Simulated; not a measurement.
# ThSeO: photoexcited carriers and the lattice

Wanted: the softening of ThSeO under strong photoexcitation.

Program: an electronic-structure code. Level of theory: DFT LDA, scalar-relativistic, plane waves, PAW. Results are calculated unless marked as measured.

### Step 1. Starting point

It takes space group P4/nmm (No. 129, tetragonal). The conventional cell has a = 4.038 Å, b = 4.038 Å, c = 7.030 Å, α = 90.00°, β = 90.00°, γ = 90.00°. Nearest to Th lie 4 O at 2.38 Å and 6 Se at 3.15 to 3.87 Å and 4 Th at 3.82 Å. Se has 6 Th at 3.15 to 3.87 Å nearest. Nearest to O lie 4 Th at 2.38 Å. Farther neighbours and most contacts between anions are not listed.

### Step 2. The cell as tabulated

The cell keeps its given size, so that the results do not carry the functional's error in volume. The ions relax in it.

input.yaml reads:

```yaml
crystal:
  lattice:
    - [4.038, 0.0, 0.0]
    - [0.0, 4.038, 0.0]
    - [0.0, 0.0, 7.03]
  atoms:
    - { symbol: Th, position: [0.0, 0.5, 0.18] }
    - { symbol: Th, position: [0.5, 0.0, 0.82] }
    - { symbol: Se, position: [0.0, 0.5, 0.63] }
    - { symbol: Se, position: [0.5, 0.0, 0.37] }
    - { symbol: O, position: [0.0, 0.0, 0.0] }
    - { symbol: O, position: [0.5, 0.5, 0.0] }
kpoints:
  mp_grid: { grid: [8, 8, 4] }
hamiltonian:
  xc: lda
scf:
  occupations: { method: gaussian, width: 0.02 }
output:
  forces: true
  stress: true
  eigenvalues: true
  populations: true
relax:
  adjacent_minimum: "off"
  f_tol: 0.001
  max_steps: 60
```

Command:

```console
$ dft run input.yaml --threads 4 --pin off --max-ram 9216MiB --backend cpu --events-out ev --progress --plain --runs-dir out
```

Numbers of over 12 decimals in the logs are rounded to 6 here.

Output:

```text
Warning: output.stress: scf.convergence.dr2_threshold = 1e-9 eV (the default of a walk held to its f_tol) is looser than the 6e-10 eV advised for a printed stress (1e-10 eV for each atom of the cell: 6). What an SCF threshold leaves in a stress goes as its square root, and in the free energy as the threshold itself, and one threshold admits the most on a small cell: [figures from the program's tests cut] Every solve  [...]
Th: projections on atomic orbitals take those of the free atom [Xe 4f14 5d10] 5f0 6s2 6p6 6d2 7s2, of charge +0.00 (hamiltonian.pseudopotentials.projection_atoms); the dataset's partial waves leave at most 9.8e-5 of an orbital's norm unspanned inside its sphere
Engine: dft, x86_64-unknown-linux-gnu
Pseudopotentials: kind: paw
Pseudopotential: Th, paw, valence charge 12, recommended cutoff 420 eV (normal), Th.paw
Pseudopotential: Se, paw, valence charge 16, recommended cutoff 420 eV (normal), Se.paw
Pseudopotential: O, paw, valence charge 6, recommended cutoff 420 eV (normal), O.paw
Functional definition: SPW92
  exchange = slater_x
  correlation = pw_c
Crystal: 6 atoms, lattice volume = 114.627 Å³
Basis set: ecut = 420 eV, 2255 PW (Γ)
Bands: 41, of which v1, the nominal top of the filled ones, is band 34 counted from 1 (33 counted from 0)
Symmetry: 16 space group operations
Space group: P4/nmm (ITA 129), of the structure as read, at distance tolerance 4.9e-5 Å
k-points: 45 of 256
Non-local potential: Th, projectors of the file, l = 0: 3, l = 1: 2, l = 2: 2, l = 3: 3
Non-local potential: Se, projectors of the file, l = 0: 2, l = 1: 2, l = 2: 3, l = 3: 1
Non-local potential: O, projectors of the file, l = 0: 2, l = 1: 2, l = 2: 1
PAW form: soft (Blöchl's): semilocal exchange-correlation on the pseudo side does not see the compensation charge
PAW frozen core: Th, regenerated for the run's functional, and the local potential with it (the file was generated under x = pbe(κ = 0.804, μ = 0.219515), c = pbe(β = 0.066725))
PAW frozen core: Se, regenerated for the run's functional, and the local potential with it (the file was generated under x = pbe(κ = 0.804, μ = 0.219515), c = pbe(β = 0.066725))
PAW frozen core: O, regenerated for the run's functional, and the local potential with it (the file was generated under x = pbe(κ = 0.804, μ = 0.219515), c = pbe(β = 0.066725))
PAW one-centre angular grid: Th, 590 points (default); XC on 64 Gauss nodes
PAW one-centre angular grid: Se, 590 points (default); XC on 64 Gauss nodes
PAW one-centre angular grid: O, 110 points (default); XC on 64 Gauss nodes
Initial density: superposition of atomic densities (neutral atoms: chi_scale 0, normalization atom), corrected by the library's trained network
Initial wavefunctions: pseudopotential atomic-orbital guess
Functional: x = slater, c = lda
SCF iter   1: F=—  HF=-37634.701347 eV  |F-HF|=—  |Δ(HF+E_count)|=         —  Δρ=1.10e-2  dr2=1.13e-1  ethr=1.77e-3  ⟨swp⟩=5.7  Hψ=7245  notcnv=0
preconditioner: auto → Resta (q_TF=auto, 2.501 Å⁻¹)  ε∞=4.8  [insulator: Δε(μ)=0.645 eV  Ē_g=11.731 eV  σ=0.020 eV  W_gap=1.00  n_scr=36 (ndim 8)  ℏωp=23.0 eV  f_vac=0.000  D(μ)=0.00/eV (n_scr^D=0)  ε∞_Penn≈4.8]
SCF iter   2: F=—  HF=-37634.681562 eV  |F-HF|=—  |Δ(HF+E_count)|=   1.98e-2  Δρ=4.66e-3  dr2=1.25e-2  ethr=1.65e-4  ⟨swp⟩=3.0  Hψ=3601  notcnv=0  defer=95
SCF iter   3: F=—  HF=-37634.679793 eV  |F-HF|=—  |Δ(HF+E_count)|=   1.77e-3  Δρ=2.18e-3  dr2=2.23e-3  ethr=1.84e-5  ⟨swp⟩=2.1  Hψ=2887  notcnv=0  defer=95
SCF iter   4: F=—  HF=-37634.679925 eV  |F-HF|=—  |Δ(HF+E_count)|=   1.32e-4  Δρ=3.87e-4  dr2=1.01e-4  ethr=3.28e-6  ⟨swp⟩=2.2  Hψ=2804  notcnv=0  defer=95
SCF iter   5: F=—  HF=-37634.679930 eV  |F-HF|=—  |Δ(HF+E_count)|=   4.88e-6  Δρ=6.98e-5  dr2=5.71e-6  ethr=1.48e-7  ⟨swp⟩=2.0  Hψ=3280  notcnv=0  defer=95
SCF iter   6: F=—  HF=-37634.679926 eV  |F-HF|=—  |Δ(HF+E_count)|=   3.78e-6  Δρ=1.82e-5  dr2=3.09e-7  ethr=8.40e-9  ⟨swp⟩=2.0  Hψ=3334  notcnv=0  defer=95
SCF iter   7: F=-37634.679926 eV  HF=-37634.679926 eV  |F-HF|=3.26e-9  |Δ(HF+E_count)|=   6.68e-8  Δρ=3.41e-6  dr2=1.61e-8  ethr=1.47e-10  ⟨swp⟩=10.8  Hψ=8409  notcnv=0
SCF 1 converged in 7 iterations: F = -37634.679926 eV  dr2 = 1.61e-8
  greatest PAW one-centre occupation: 1.000 electrons in one spin orbital (limit 2), on the Se atom at site 3 (counted from 0), in its partial waves of l = 2
relax step   1: F+E_penalty+E_count = -37634.67992625 eV  Δ(F+E_penalty+E_count) = +0.000e0 eV  max|allowed force component| = 9.484e-1 eV/Å  Δτ_max = 0.0000 Å  (7 SCF iters, dr2 threshold 1.00e-7 eV, accepted)
Initial density: handed on by an earlier stage of this run
Initial wavefunctions: those handed on with the density
iter 1 solved again at ethr=4.97e-4 eV; its pass at ethr=3.10e-3 eV (dr2=3.38e-1 eV) is discarded
SCF iter   1: F=—  HF=-37634.507105 eV  |F-HF|=—  |Δ(HF+E_count)|=         —  Δρ=1.79e-2  dr2=3.34e-1  ethr=4.97e-4  ⟨swp⟩=1.0  Hψ=8729  notcnv=0  defer=36
preconditioner: auto → Resta (q_TF=auto, 2.501 Å⁻¹)  ε∞=4.9  [insulator: Δε(μ)=0.434 eV  Ē_g=11.619 eV  σ=0.020 eV  W_gap=1.00  n_scr=36 (ndim 8)  ℏωp=23.0 eV  f_vac=0.000  D(μ)=0.00/eV (n_scr^D=0)  ε∞_Penn≈4.9]
SCF iter   2: F=—  HF=-37634.429288 eV  |F-HF|=—  |Δ(HF+E_count)|=   7.78e-2  Δρ=7.90e-3  dr2=4.23e-2  ethr=4.91e-4  ⟨swp⟩=2.6  Hψ=2564  notcnv=0  defer=36
SCF iter   3: F=—  HF=-37634.418446 eV  |F-HF|=—  |Δ(HF+E_count)|=   1.08e-2  Δρ=3.69e-3  dr2=9.87e-3  ethr=6.22e-5  ⟨swp⟩=3.1  Hψ=3603  notcnv=0  defer=98
SCF iter   4: F=—  HF=-37634.416986 eV  |F-HF|=—  |Δ(HF+E_count)|=   1.46e-3  Δρ=8.76e-4  dr2=7.33e-4  ethr=1.45e-5  ⟨swp⟩=2.2  Hψ=2707  notcnv=0  defer=98
SCF iter   5: F=—  HF=-37634.417145 eV  |F-HF|=—  |Δ(HF+E_count)|=   1.60e-4  Δρ=1.78e-4  dr2=3.89e-5  ethr=1.08e-6  ⟨swp⟩=2.0  Hψ=2451  notcnv=0  defer=98
SCF iter   6: F=-37634.417129 eV  HF=-37634.417130 eV  |F-HF|=1.64e-6  |Δ(HF+E_count)|=   1.50e-5  Δρ=5.74e-5  dr2=3.26e-6  ethr=5.72e-8  ⟨swp⟩=12.0  Hψ=9118  notcnv=0
SCF 2 converged in 6 iterations: F = -37634.417129 eV  dr2 = 3.26e-6
relax step   2: F+E_penalty+E_count = -37634.41712885 eV  Δ(F+E_penalty+E_count) = +2.628e-1 eV  max|allowed force component| = 2.160e0 eV/Å  Δτ_max = 0.1683 Å  (6 SCF iters, dr2 threshold 5.62e-5 eV, rejected (line search))
SCF iter   1: F=—  HF=-37634.792641 eV  |F-HF|=—  |Δ(HF+E_count)|=         —  Δρ=1.25e-2  dr2=1.70e-1  ethr=2.30e-3  ⟨swp⟩=6.1  Hψ=5833  notcnv=0
preconditioner: auto → Resta (q_TF=auto, 2.501 Å⁻¹)  ε∞=4.8  [insulator: Δε(μ)=0.695 eV  Ē_g=11.757 eV  σ=0.020 eV  W_gap=1.00  n_scr=36 (ndim 8)  ℏωp=23.0 eV  f_vac=0.000  D(μ)=0.00/eV (n_scr^D=0)  ε∞_Penn≈4.8]
SCF iter   2: F=—  HF=-37634.752954 eV  |F-HF|=—  |Δ(HF+E_count)|=   3.97e-2  Δρ=5.39e-3  dr2=1.87e-2  ethr=2.51e-4  ⟨swp⟩=2.8  Hψ=3050  notcnv=0  defer=87
SCF iter   3: F=—  HF=-37634.747903 eV  |F-HF|=—  |Δ(HF+E_count)|=   5.05e-3  Δρ=2.36e-3  dr2=3.90e-3  ethr=2.75e-5  ⟨swp⟩=3.7  Hψ=3420  notcnv=0  defer=87
SCF iter   4: F=—  HF=-37634.747346 eV  |F-HF|=—  |Δ(HF+E_count)|=   5.57e-4  Δρ=6.19e-4  dr2=3.24e-4  ethr=5.73e-6  ⟨swp⟩=2.0  Hψ=2738  notcnv=0  defer=87
SCF iter   5: F=—  HF=-37634.747440 eV  |F-HF|=—  |Δ(HF+E_count)|=   9.33e-5  Δρ=1.47e-4  dr2=2.54e-5  ethr=4.77e-7  ⟨swp⟩=2.0  Hψ=3036  notcnv=0  defer=87
SCF iter   6: F=—  HF=-37634.747433 eV  |F-HF|=—  |Δ(HF+E_count)|=   6.20e-6  Δρ=4.47e-5  dr2=1.87e-6  ethr=3.74e-8  ⟨swp⟩=2.0  Hψ=3368  notcnv=0  defer=87
SCF iter   7: F=—  HF=-37634.747433 eV  |F-HF|=—  |Δ(HF+E_count)|=   2.50e-7  Δρ=1.24e-5  dr2=2.01e-7  ethr=2.75e-9  ⟨swp⟩=2.0  Hψ=3289  notcnv=0  defer=87
SCF iter   8: F=-37634.747433 eV  HF=-37634.747433 eV  |F-HF|=2.46e-9  |Δ(HF+E_count)|=   3.20e-8  Δρ=2.16e-6  dr2=7.50e-9  ethr=1.47e-10  ⟨swp⟩=11.1  Hψ=7429  notcnv=0
SCF 3 converged in 8 iterations: F = -37634.747433 eV  dr2 = 7.50e-9
relax step   3: F+E_penalty+E_count = -37634.74743325 eV  Δ(F+E_penalty+E_count) = -6.751e-2 eV  max|allowed force component| = 1.773e-2 eV/Å  Δτ_max = 0.0569 Å  (8 SCF iters, dr2 threshold 1.00e-7 eV, accepted)
[...]
relax step   4: F+E_penalty+E_count = -37634.74749352 eV  Δ(F+E_penalty+E_count) = -6.027e-5 eV  max|allowed force component| = 8.143e-3 eV/Å  Δτ_max = 0.0018 Å  (5 SCF iters, dr2 threshold 1.97e-8 eV, accepted)
[...]
relax step   5: F+E_penalty+E_count = -37634.74750194 eV  Δ(F+E_penalty+E_count) = -8.426e-6 eV  max|allowed force component| = 4.914e-3 eV/Å  Δτ_max = 0.0009 Å  (5 SCF iters, dr2 threshold 4.14e-9 eV, accepted)
[...]
relax step   6: F+E_penalty+E_count = -37634.74750314 eV  Δ(F+E_penalty+E_count) = -1.193e-6 eV  max|allowed force component| = 3.036e-5 eV/Å  Δτ_max = 0.0002 Å  (4 SCF iters, dr2 threshold 5.09e-9 eV, accepted)
iter 1 solved again at ethr=1.36e-12 eV; its pass at ethr=3.10e-3 eV (dr2=9.27e-10 eV) is discarded
SCF iter   1: F=—  HF=-37634.747503 eV  |F-HF|=—  |Δ(HF+E_count)|=         —  Δρ=1.20e-6  dr2=9.27e-10  ethr=1.36e-12  ⟨swp⟩=1.9  Hψ=5410  notcnv=0
SCF iter   2: F=-37634.747503 eV  HF=-37634.747503 eV  |F-HF|=3.64e-11  |Δ(HF+E_count)|=  7.28e-11  Δρ=6.81e-7  dr2=2.94e-10  ethr=1.36e-12  ⟨swp⟩=3.8  Hψ=5220  notcnv=0
SCF 7 converged in 2 iterations: F = -37634.747503 eV  dr2 = 2.94e-10
relax step   7: F+E_penalty+E_count = -37634.74750314 eV  Δ(F+E_penalty+E_count) = -1.455e-10 eV  max|allowed force component| = 3.367e-5 eV/Å  Δτ_max = 0.0000 Å  (2 SCF iters, accepted)
SCF converged after 2 iterations
Free energy (F): -37634.747503 eV
Harris-Foulkes:  -37634.747503 eV  (|F-HF|=3.64e-11)
Internal energy: -37634.747503 eV  (E = F + TS)
E sigma→0 (E₀):  -37634.747503 eV
Fermi energy:    13.386545 eV
--- Per-component energies (eV) ---
  E_band       = -609.057524
  E_kinetic    = 1044.715969
  E_local      = -5745.921303  (includes V_loc(G=0)·N_el)
  E_nonlocal   = -757.811004
  E_hartree    = 2670.117181
  E_xc         = -1129.966076
  E_vxc        = -747.751616  (∫ρ·V_xc dr)
  E_paw        = -27327.075887  (= ΣΔE_a)
  E_vpaw       = 257.472225  (= ΣTr[D̂ρ^β])
  E_aug_tail   = 0.003707  (compensation charges beyond the density's cutoff)
  E_ewald      = -6393.920415
  E_core_change = 5.110326  (= ΣΔE_core)
  E_smearing   = -0.000000  (= −TS)
  E_closure    = 0.000000  (closes the sum)
  Σ components = -37634.747503   (vs F -37634.747503, Δ=0.00e0)
--- Forces (eV/Å), atoms counted from 1 ---
  atom   1  Th     0.00000000     0.00000000     0.00003367
  atom   2  Th     0.00000000     0.00000000    -0.00003367
  atom   3  Se     0.00000000     0.00000000     0.00003012
  atom   4  Se     0.00000000     0.00000000    -0.00003012
  atom   5  O      0.00000000     0.00000000     0.00000000
  atom   6  O      0.00000000     0.00000000     0.00000000
  max |Σ_I F_I| component: 0.00e0 eV/Å
--- Stress (GPa, compression-positive) ---
       -6.066176       0.000000       0.000000
        0.000000      -6.066176       0.000000
        0.000000       0.000000      -5.080335
  P = ⅓ Tr σ = -5.7376 GPa (-57.376 kbar)
--- Band table (eV; the first three rows and the last of 45) ---
  k-point 0: bands = [... 30 lower, 11.0511, 12.7711, 13.0232, 13.0232, 13.7495, 14.8843, 15.2587, 15.6123, ... 3 higher]
  k-point 1: bands = [... 30 lower, 11.2333, 12.2203, 12.8085, 12.8085, 13.9169, 14.7266, 15.2626, 15.6977, ... 3 higher]
  k-point 2: bands = [... 30 lower, 11.4649, 11.5102, 12.5445, 12.5445, 14.2789, 14.3729, 15.2668, 15.7771, ... 3 higher]
  k-point 44: bands = [... 30 lower, 11.4675, 11.4675, 11.6880, 11.6880, 15.4250, 15.4250, 15.6100, 15.6100, ... 3 higher]
--- Relaxed structure (7 steps of the walk, 6 accepted, 0 SCFs on fresh bases) ---
  F+E_penalty+E_count = -37634.74750314 eV   max|allowed force component| = 3.367e-5 eV/Å
  atoms:
    - { symbol: Th, position: [0, 0.5, 0.185339] }
    - { symbol: Th, position: [0.5, 0, 0.814661] }
    - { symbol: Se, position: [0, 0.5, 0.638493] }
    - { symbol: Se, position: [0.5, 0, 0.361507] }
    - { symbol: O, position: [0, 0, 3.290134615413574e-19] }
    - { symbol: O, position: [0.5, 0.5, 3.290134615413574e-19] }
--- Löwdin populations: 6 sites ---
  site symbol       q [e]
     0     Th     11.2272
     1     Th     11.2272
     2     Se     16.2548
     3     Se     16.2548
     4      O      6.4532
     5      O      6.4532
  spilling = 0.001905 (of n_electrons = 68.000000)
```

Wall time 21 s (4 threads of Intel Xeon Platinum 8223CL at 3.00GHz (Skylake/Cascade Lake), shared host); peak memory 0.62 GiB.

The steps of the relaxation:

```tsv
step	energy less that of the first step (eV)	largest force component (eV/Å)
1	0.0000	0.9484
2	0.2628	2.1604
3	-0.0675	0.0177
4	-0.0676	0.0081
5	-0.0676	0.0049
6	-0.0676	0.0000
7	-0.0676	0.0000
```

Relaxation step 2 was tried and not accepted.

The run keeps the 16 symmetry operations that it works with, so distortions that break them were not tested.

The atoms that moved most (Å):

```tsv
atom	dx	dy	dz	length
Se4	0.000	0.000	-0.060	0.060
Se3	0.000	0.000	0.060	0.060
Th2	0.000	0.000	-0.038	0.038
Th1	0.000	0.000	0.038	0.038
```

Numbers from this step:

* free energy: -37634.7475 eV
* pressure: -5.738 GPa
* energy per atom: -6272.4579 eV
* volume per atom: 19.10 Å³/atom
* VBM k: 0, 0, 0
* CBM k: 0, 0, 0
* gap on the ground-state mesh: 0.7263 eV
* direct gap on the ground-state mesh: 0.7263 eV

The relaxation ends 11 meV an atom lower, with a largest force component of 3.4e-5 eV/Å.

### Step 3. Ground state, excited electrons 0 e/cell

A single point: the atoms stay put, and the electrons are solved self-consistently.

input.yaml reads:

```yaml
crystal:
  lattice:
    - [4.038, 0.0, 0.0]
    - [0.0, 4.038, 0.0]
    - [0.0, 0.0, 7.03]
  atoms:
    - { symbol: Th, position: [0.0, 0.5, 0.1853393602] }
    - { symbol: Th, position: [0.5, 0.0, 0.8146606398] }
    - { symbol: Se, position: [0.0, 0.5, 0.6384934243] }
    - { symbol: Se, position: [0.5, 0.0, 0.3615065757] }
    - { symbol: O, position: [0.0, 0.0, 0.0] }
    - { symbol: O, position: [0.5, 0.5, 0.0] }
kpoints:
  mp_grid: { grid: [8, 8, 6] }
hamiltonian:
  xc: lda
scf:
  occupations: { method: fermi_dirac, width: 0.026 }
  n_extra_bands: 12
output:
  forces: true
  stress: true
  eigenvalues: true
  populations: true
```

Output:

```text
[...]
Crystal: 6 atoms, lattice volume = 114.627 Å³
Basis set: ecut = 420 eV, 2255 PW (Γ)
Bands: 46, of which v1, the nominal top of the filled ones, is band 34 counted from 1 (33 counted from 0)
Symmetry: 16 space group operations
[...]
k-points: 60 of 384
[...]
SCF iter   1: F=—  HF=-37634.769134 eV  |F-HF|=—  |Δ(HF+E_count)|=         —  Δρ=1.11e-2  dr2=1.17e-1  ethr=1.77e-3  ⟨swp⟩=5.7  Hψ=10389  notcnv=0  defer=3
[...]
SCF iter   7: F=-37634.747507 eV  HF=-37634.747507 eV  |F-HF|=1.59e-9  |Δ(HF+E_count)|=   3.25e-8  Δρ=4.44e-6  dr2=2.21e-8  ethr=1.47e-10  ⟨swp⟩=9.2  Hψ=12027  notcnv=0
SCF 1 converged in 7 iterations: F = -37634.747507 eV  dr2 = 2.21e-8
[...]
SCF converged after 7 iterations
Free energy (F): -37634.747507 eV
[...]
Internal energy: -37634.747507 eV  (E = F + TS)
E sigma→0 (E₀):  -37634.747507 eV
Fermi energy:    13.394543 eV
[...]
--- Forces (eV/Å), atoms counted from 1 ---
  atom   1  Th     0.00000000     0.00000000    -0.00004492
  atom   2  Th     0.00000000     0.00000000     0.00004492
  atom   3  Se     0.00000000     0.00000000     0.00005685
  atom   4  Se     0.00000000     0.00000000    -0.00005685
  atom   5  O      0.00000000     0.00000000     0.00000000
  atom   6  O      0.00000000     0.00000000     0.00000000
  max |Σ_I F_I| component: 0.00e0 eV/Å
--- Stress (GPa, compression-positive) ---
       -6.066090       0.000000       0.000000
        0.000000      -6.066090       0.000000
        0.000000       0.000000      -5.080659
  P = ⅓ Tr σ = -5.7376 GPa (-57.376 kbar)
--- Band table (eV; the first three rows and the last of 60) ---
  k-point 0: bands = [... 30 lower, 11.0511, 12.7711, 13.0232, 13.0232, 13.7495, 14.8843, 15.2587, 15.6123, ... 8 higher]
  k-point 1: bands = [... 30 lower, 11.1385, 12.4973, 12.9197, 12.9197, 13.8261, 14.8128, 15.2606, 15.6556, ... 8 higher]
  k-point 2: bands = [... 30 lower, 11.3395, 11.9168, 12.6860, 12.6860, 14.0349, 14.6129, 15.2647, 15.7378, ... 8 higher]
  k-point 59: bands = [... 30 lower, 11.4675, 11.4675, 11.6880, 11.6880, 15.4250, 15.4250, 15.6100, 15.6100, ... 8 higher]
--- Löwdin populations: 6 sites ---
  site symbol       q [e]
     0     Th     11.2273
     1     Th     11.2273
     2     Se     16.2548
     3     Se     16.2548
     4      O      6.4532
     5      O      6.4532
  spilling = 0.001905 (of n_electrons = 68.000000)
```

It took 5.4 s on 4 threads; peak memory 0.65 GiB.

The column dr2 measures how far the density is from self-consistency, as an energy; F and HF (Harris–Foulkes) agree once it is small.

At this level the gap is 0.73 eV on the k-mesh of the self-consistent run, which can miss the band edges.

(Continued in part 2 of 2.)

[Launcher and loader lines and one remark on files are left out of these logs.]

[Logs are printed without paths, hosts, clocks, repeated set-up lines and the standing remarks that a program may print on its own settings, such as how far it seeks lower states.]

[Hosts, paths, dates, database ids (printed as entryN), source tags and the programs' standing remarks are cut or masked in the printed files.]
